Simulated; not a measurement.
# Direct or indirect: ReS2 (P-1)

```cif
data_structure
_symmetry_space_group_name_H-M 'P 1'
_symmetry_Int_Tables_number 1
_cell_length_a 6.3995
_cell_length_b 6.5033
_cell_length_c 13.2672
_cell_angle_alpha 76.873
_cell_angle_beta 89.436
_cell_angle_gamma 61.103
_cell_volume 467.53
loop_
_atom_site_label
_atom_site_type_symbol
_atom_site_fract_x
_atom_site_fract_y
_atom_site_fract_z
_atom_site_occupancy
Re1 Re 0.23791 0.96115 0.75133 1
Re2 Re 0.73961 0.46415 0.25061 1
Re3 Re 0.26039 0.53585 0.74939 1
Re4 Re 0.81179 0.93427 0.75408 1
Re5 Re 0.68652 0.56272 0.74664 1
Re6 Re 0.76209 0.03885 0.24867 1
Re7 Re 0.31348 0.43728 0.25336 1
Re8 Re 0.18821 0.06573 0.24592 1
S1 S 0.89884 0.71667 0.62895 1
S2 S 0.40051 0.21958 0.12830 1
S3 S 0.64068 0.23183 0.38504 1
S4 S 0.86100 0.27109 0.11429 1
S5 S 0.40719 0.20749 0.65804 1
S6 S 0.09110 0.28953 0.84267 1
S7 S 0.59281 0.79251 0.34196 1
S8 S 0.10116 0.28333 0.37105 1
S9 S 0.86808 0.24368 0.64514 1
S10 S 0.63019 0.25339 0.85555 1
S11 S 0.13192 0.75632 0.35486 1
S12 S 0.35932 0.76817 0.61496 1
S13 S 0.13900 0.72891 0.88571 1
S14 S 0.36981 0.74661 0.14445 1
S15 S 0.59949 0.78042 0.87170 1
S16 S 0.90890 0.71047 0.15733 1
```

Method: PBEsol, independent particles, without spin-orbit coupling, line width 0.1 eV (Gaussian). The band structure gives a fundamental gap of 1.27 eV. The spectrum of vertical transitions near the edge:

| E (eV) | Im ε, E ∥ x | Im ε, E ∥ y | Im ε, E ∥ z |
| --- | --- | --- | --- |
| 0.78 | 0.00 | 0.00 | 0.00 |
| 0.90 | 0.00 | 0.00 | 0.00 |
| 1.02 | 0.00 | 0.00 | 0.00 |
| 1.14 | 0.01 | 0.08 | 0.01 |
| 1.26 | 0.07 | 1.06 | 0.10 |
| 1.38 | 0.18 | 2.45 | 0.28 |
| 1.50 | 0.43 | 2.93 | 0.37 |
| 1.62 | 1.89 | 3.56 | 0.81 |
| 1.74 | 4.89 | 4.12 | 1.09 |
| 1.86 | 9.59 | 6.05 | 1.11 |
| 1.98 | 12.74 | 9.17 | 1.23 |
| 2.10 | 17.32 | 14.25 | 1.40 |
| 2.22 | 20.82 | 17.53 | 1.76 |
| 2.34 | 21.04 | 17.14 | 2.18 |
| 2.46 | 20.11 | 16.84 | 2.87 |
| 2.58 | 18.74 | 17.47 | 3.38 |
| 2.70 | 18.00 | 17.94 | 3.27 |
| 2.82 | 16.48 | 17.21 | 3.27 |

Is the gap direct or indirect, and about where do vertical transitions set in?

Direct: the band path has its least direct gap at the fundamental one, 1.27 eV, and the curves rise from there. Lines are broadened by 0.1 eV, which spreads the edge.

Wall times of the underlying runs (PBEsol, ReS2, 24 atoms, k-mesh 4×4×2, cutoff 420 eV), all on 8 threads of Arm Neoverse V1, shared host:

| run | dense mesh | wall time |
| --- | --- | --- |
| SCF and bands | – | 32 s |
| SCF and optical response | 4×4×2 | 10 min |

[Logs are printed without paths, hosts, clocks, repeated set-up lines and the standing remarks that a program may print on its own settings, such as how far it seeks lower states.]
